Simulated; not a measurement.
## Re (Fm-3m, 1 atom in the cell): vibrational entropy S against temperature, fitted and tested on a withheld row

This is not the structure that Re takes at ambient pressure and room temperature (hexagonal, No. 194); it is a model or a phase of other conditions.

System: Re (Fm-3m, 1 atom in the cell), 1 Re in the cell. Cell as run: a = 2.744, b = 2.744, c = 2.744 Å, angles 60.0, 60.0, 60.0°, 1 atoms. From the study “Re (Fm-3m, 1 atom in the cell): phonons and vibrational spectra”.

Method: DFT PBEsol, scalar-relativistic, plane waves, PAW. Settings shared by all rows: cutoff 420 eV, 16×16×16 k-mesh, 4×4×4 q-mesh, Methfessel-Paxton occupations, smearing width 0.15 eV. Spin-orbit coupling is left out, which can matter for the heavy elements here. These are harmonic frequencies at zero temperature: anharmonic shifts, linewidths and thermal expansion are left out.

Harmonic thermodynamic functions per atom, from the density of states. Interpolated from a 4×4×4 q mesh.

Computed values, one withheld:

| temperature (K) | vibrational entropy S (J/mol-atom/K) |
| --- | --- |
| 0 | 0.00 |
| 50 | 3.40 |
| 100 | 13.10 |
| 200 | 27.78 |
| 300 | 37.37 |
| 400 | 44.36 |
| 500 | 49.84 |
| 600 | ? |
| 700 | 58.15 |
| 800 | 61.46 |
| 900 | 64.39 |
| 1000 | 67.01 |

What vibrational entropy S should the row at temperature = 600 K hold? Fit a suitable law to the other rows.

**Law.** At high temperature the harmonic entropy is S = 3R [ln(T/θ₀) + 1] + b/T², with kθ₀ the geometric mean of ħω, so S − 3R ln T is a straight line in 1/T² (3R = 24.943 J/(mol K), T in K). Only rows from 300 K up are used. In symbols, S − 3R ln T = c0 + c1 (10⁴/T²), with vibrational entropy S in J/mol-atom/K.

**Fit.** Least squares on 7 rows: the means are 0.0388556 for 10⁴/T² and -105.182 for S − 3R ln T; the sums about the means are Sxx = 0.00819644 and Sxy = 0.0319984. So c1 = Sxy/Sxx = 3.9039 and c0 = -105.182 − c1 × 0.0388556 = -105.334.

| temperature (K) | 10⁴/T² | S − 3R ln T | computed | fit | computed − fit |
| --- | --- | --- | --- | --- | --- |
| 300 | 0.11111 | -104.9017 | 37.37 | 37.371 | -0.001 |
| 400 | 0.0625 | -105.0875 | 44.36 | 44.357 | 0.003 |
| 500 | 0.04 | -105.1735 | 49.84 | 49.836 | 0.004 |
| 700 | 0.020408 | -105.2562 | 58.15 | 58.152 | -0.002 |
| 800 | 0.015625 | -105.2769 | 61.46 | 61.464 | -0.004 |
| 900 | 0.012346 | -105.2849 | 64.39 | 64.389 | 0.001 |
| 1000 | 0.01 | -105.2929 | 67.01 | 67.008 | 0.002 |

The intercept is 3R (1 − ln θ₀), so θ₀ = exp(1 − c0/3R) = 185 K, or 129 cm⁻¹.

**Prediction.** At temperature = 600 K, 10⁴/T² = 0.027778, the fit gives S − 3R ln T = -105.2256, so the law predicts 54.336 J/mol-atom/K. The computed value is 54.34 J/mol-atom/K, within one unit of its last digit of the prediction. The row lies between fitted rows, so this is an interpolation.

Run time: 2.1 min on 4 threads of Intel Xeon 6975P-C (Granite Rapids), shared host (DFPT phonons, PBEsol, Re, 1 atom, k-mesh 16×16×16, cutoff 420 eV, q-mesh 4×4×4).

[Hosts, paths, dates, database ids (printed as entryN), source tags and the programs' standing remarks are cut or masked in the printed files.]
